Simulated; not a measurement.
## Magnetocrystalline anisotropy of MnAu4

Wanted: the anisotropy energy of MnAu4 on more than one mesh.

Method: LDA; plane-wave spin-polarised DFT, collinear, default PAW files, self-consistent single point.

Most raw output is cut from this account.

### 1. Set-up

Symmetry: I4/m, No. 87, tetragonal system. The conventional cell has a = 6.531 Å, b = 6.531 Å, c = 4.002 Å, α = 90.00°, β = 90.00°, γ = 90.00°. Mn has 12 Au at 2.86 to 2.93 Å nearest. Nearest to Au lie 9 Au at 2.85 to 2.98 Å and 3 Mn at 2.86 to 2.93 Å. Farther neighbours are not listed.

Structure file:

```cif
data_structure
_symmetry_space_group_name_H-M 'I4/m'
_symmetry_Int_Tables_number 87
_cell_length_a 6.5306
_cell_length_b 6.5306
_cell_length_c 4.0021
_cell_angle_alpha 90.000
_cell_angle_beta 90.000
_cell_angle_gamma 90.000
_cell_volume 170.68
loop_
_atom_site_label
_atom_site_type_symbol
_atom_site_symmetry_multiplicity
_atom_site_Wyckoff_symbol
_atom_site_fract_x
_atom_site_fract_y
_atom_site_fract_z
_atom_site_occupancy
Mn1 Mn 2 a 0.00000 0.00000 0.00000 1
Au1 Au 8 h 0.79539 0.39846 0.00000 1
```

### 2. The magnetic state

The anisotropy is taken about the ferromagnetic state from the start «ferro +», the lowest with moments of 3 typed orders that finished (1 did not); other orders were not tried. Wavevectors q are in fractions of the reciprocal vectors of the smallest cell of the crystal, not of the conventional one.

Input file input.yaml:

```yaml
crystal:
  lattice:
    - [-3.2652766479, 3.2652766479, 2.0010586799]
    - [3.2652766479, -3.2652766479, 2.0010586799]
    - [3.2652766479, 3.2652766479, -2.0010586799]
  atoms:
    - { symbol: Mn, position: [0.0, 0.0, 0.0], spin: 3.5 }
    - { symbol: Au, position: [0.60154496, 0.79538826, 0.39693323] }
    - { symbol: Au, position: [0.79538826, 0.39845504, 0.1938433] }
    - { symbol: Au, position: [0.20461174, 0.60154496, 0.8061567] }
    - { symbol: Au, position: [0.39845504, 0.20461174, 0.60306677] }
magnetization:
  spin_polarized: true
kpoints:
  mp_grid: { grid: [14, 14, 14] }
hamiltonian:
  xc: lda
scf:
  occupations: { method: fermi_dirac, width: 0.1 }
  lower_state_search: "off"
checkpoint:
  write: ground.run
  compress: false
  write_wavefunctions: false
  write_every: 100000
```

Run with:

```bash
$ dft run input.yaml --threads 4 --pin off --max-ram 8192MiB --backend cpu --events-out ev --progress --plain --runs-dir out
```

The job ended after 76 s (4 threads of Arm Neoverse V1, shared host; peak memory 2.1 GiB; 4.8 min of CPU time).

Site moment by atom:

```csv
atom,site moment (μB)
Mn1,3.91
Au2,0.03
Au3,0.03
Au4,0.03
Au5,0.03
```

### 3. Anisotropy on a 16×16×16 mesh

Without spin–orbit coupling the computed energy does not depend on the moments' direction. This run adds it in second variation and turns the moments along several directions.

input.yaml, the sections that differ from step 2:

```yaml
crystal:
  lattice:
    - [-3.2652766479, 3.2652766479, 2.0010586799]
    - [3.2652766479, -3.2652766479, 2.0010586799]
    - [3.2652766479, 3.2652766479, -2.0010586799]
  atoms:
    - { symbol: Mn, position: [0.0, 0.0, 0.0], spin: 3.9 }
    - { symbol: Au, position: [0.60154496, 0.79538826, 0.39693323] }
    - { symbol: Au, position: [0.79538826, 0.39845504, 0.1938433] }
    - { symbol: Au, position: [0.20461174, 0.60154496, 0.8061567] }
    - { symbol: Au, position: [0.39845504, 0.20461174, 0.60306677] }
output:
  eigenstates:
    nscf_kmesh: { grid: [16, 16, 16] }
    top_band: c92
    magnetocrystalline_anisotropy: {}
checkpoint:
  read: ground.run
# magnetization, kpoints, hamiltonian, scf: as in step 2
```

Elapsed: 5.9 min, on 4 threads; peak memory 3.1 GiB; 23 min of CPU time.

Read from the output:

```yaml
free_energy: -55300.8699 eV
magnetization: 4.073 μB
symmetry_operations: 8
final_state: ferromagnetic
kernel_scale: 1.004
goldstone_residual: 0.004778
uniaxial_constants_k1_k2: 0.1069, 0.001628 meV
k1_k2_by_tetrahedra: 0.1488, -0.006412 meV
```

Force theorem, second variation; meV a cell from the first direction. Anisotropy, by row:

```csv
x,y,z,energy (meV),energy tetrahedra (meV),beyond first order (meV),spread (meV),spread tetrahedra (meV),on atom Mn1 (meV),on atom Au2 (meV),on atom Au3 (meV),on atom Au4 (meV),on atom Au5 (meV)
0,0,1,0,0,3.25e-4,0,0,0,0,0,0,0
-0.7071,0.7071,0,0.109,0.1452,4.39e-4,0.161,0.301,-0.07308,-0.07581,0.1633,0.1633,-0.07581
-0.9659,0.2588,0,0.1086,0.1408,4.52e-4,0.1634,0.267,-0.07252,-0.1161,0.2028,0.2028,-0.1161
-0.9659,-0.2588,0,0.1079,0.1409,4.69e-4,0.1489,0.2768,-0.07249,0.00315,0.08297,0.08297,0.00315
-0.5,0.5,0.7071,0.05398,0.0735,4.44e-4,0.1248,0.2495,-0.03697,-0.03803,0.08145,0.08145,-0.03803
0.5,-0.5,0.7071,0.05398,0.0735,4.44e-4,0.1245,0.2495,-0.03697,-0.03803,0.08145,0.08145,-0.03803
```

Energies count from the first direction. The columns «spread» are the scatter between sub-meshes. A cell here is the cell of the run, with 5 atoms. «Beyond first order» is the run's estimate of what its approximation leaves out. The last columns give the parts found on single atoms, which need not add up to the whole.

The directions spread over 0.109 meV a cell, the easiest of those tried, (0.00, 0.00, 1.00), lying 0° from the conventional c axis. The largest of the run's measures of uncertainty (scatter between sub-meshes where computed, gap between the sums, terms beyond first order) is 0.301 meV.

### 4. Anisotropy on a 22×22×22 mesh

Differences of this size are sensitive to the sampling, so the pass is repeated on another mesh.

input.yaml, as its differences from that of step 3:

```diff
@@ -22,3 +22,3 @@
   eigenstates:
-    nscf_kmesh: { grid: [16, 16, 16] }
+    nscf_kmesh: { grid: [22, 22, 22] }
     top_band: c92
```

Wall time 19 min (4 threads); peak memory 5.3 GiB.

This step gave:

```
free energy               : -55300.8699 eV
magnetization             : 4.073 μB
symmetry operations       : 8
final state               : ferromagnetic
kernel scale              : 1.004
Goldstone residual        : 0.004801
uniaxial constants K1, K2 : 0.1011, -9.31e-4 meV
K1, K2 by tetrahedra      : 0.1355, 5.09e-4 meV
```

Force theorem, second variation; meV a cell from the first direction. Anisotropy, by row:

```csv
x,y,z,energy (meV),energy tetrahedra (meV),beyond first order (meV),spread (meV),spread tetrahedra (meV),on atom Mn1 (meV),on atom Au2 (meV),on atom Au3 (meV),on atom Au4 (meV),on atom Au5 (meV)
0,0,1,0,0,3.25e-4,0,0,0,0,0,0,0
-0.7071,0.7071,0,0.1008,0.1377,4.42e-4,0.07155,0.176,-0.07297,-0.07766,0.1615,0.1615,-0.07766
-0.9659,0.2588,0,0.1002,0.1353,4.53e-4,0.07064,0.1675,-0.07247,-0.1183,0.2012,0.2012,-0.1183
-0.9659,-0.2588,0,0.09946,0.135,4.69e-4,0.07088,0.1608,-0.07246,9.33e-4,0.08129,0.08129,9.33e-4
-0.5,0.5,0.7071,0.05048,0.06831,4.45e-4,0.03957,0.1168,-0.03687,-0.03859,0.08073,0.08073,-0.03859
0.5,-0.5,0.7071,0.05048,0.06831,4.45e-4,0.04132,0.1168,-0.03687,-0.03859,0.08073,0.08073,-0.03859
```

The directions spread over 0.101 meV a cell, the easiest of those tried, (0.00, 0.00, 1.00), lying 0° from the conventional c axis. The largest of the run's measures of uncertainty (scatter between sub-meshes where computed, gap between the sums, terms beyond first order) is 0.176 meV.

### 5. Convergence

```csv
mesh,range of energies (meV a cell),"easiest, from c (°)",time
16×16×16,0.109,0,5.9 min
22×22×22,0.101,0,19 min
```

### 6. What came out

```yaml
easiest_direction_tried: (0.00, 0.00, 1.00)
angle_of_the_lowest_from_c: 0°
spread_of_the_directions_energies: 0.101 meV a cell
```

In words: On the finest mesh the easiest of the directions tried lies 0° from the c axis, and turning to the hardest one tried costs 0.101 meV a cell of 5 atoms; the run's largest measure of uncertainty is 0.176 meV. Between the last two meshes the direction of the smeared sum stays and the size goes from 0.109 to 0.101 meV. Both sums on all meshes give this direction, though the scatter between sub-meshes is large.

To bear in mind: The anisotropy comes from the force theorem. The anisotropy from dipole–dipole forces, which matters for large moments, is not included. The cell is a computed entry of a database, at its computed volume; whether it is the phase that this substance takes at low temperature was not checked, so the results belong to this structure alone. The program's own search for lower states was off in the run that this rests on.

[Logs and program files are shortened in this print: banners, set-up blocks, solver, clock and traceback lines can be left out without a mark of their own.]

[Logs are printed without paths, hosts, clocks, repeated set-up lines and the standing remarks that a program may print on its own settings, such as how far it seeks lower states.]

[Hosts, paths, dates, database ids (printed as entryN), source tags and the programs' standing remarks are cut or masked in the printed files.]

[Where a cell is said to come from a database of computed structures, the database is the Materials Project.]
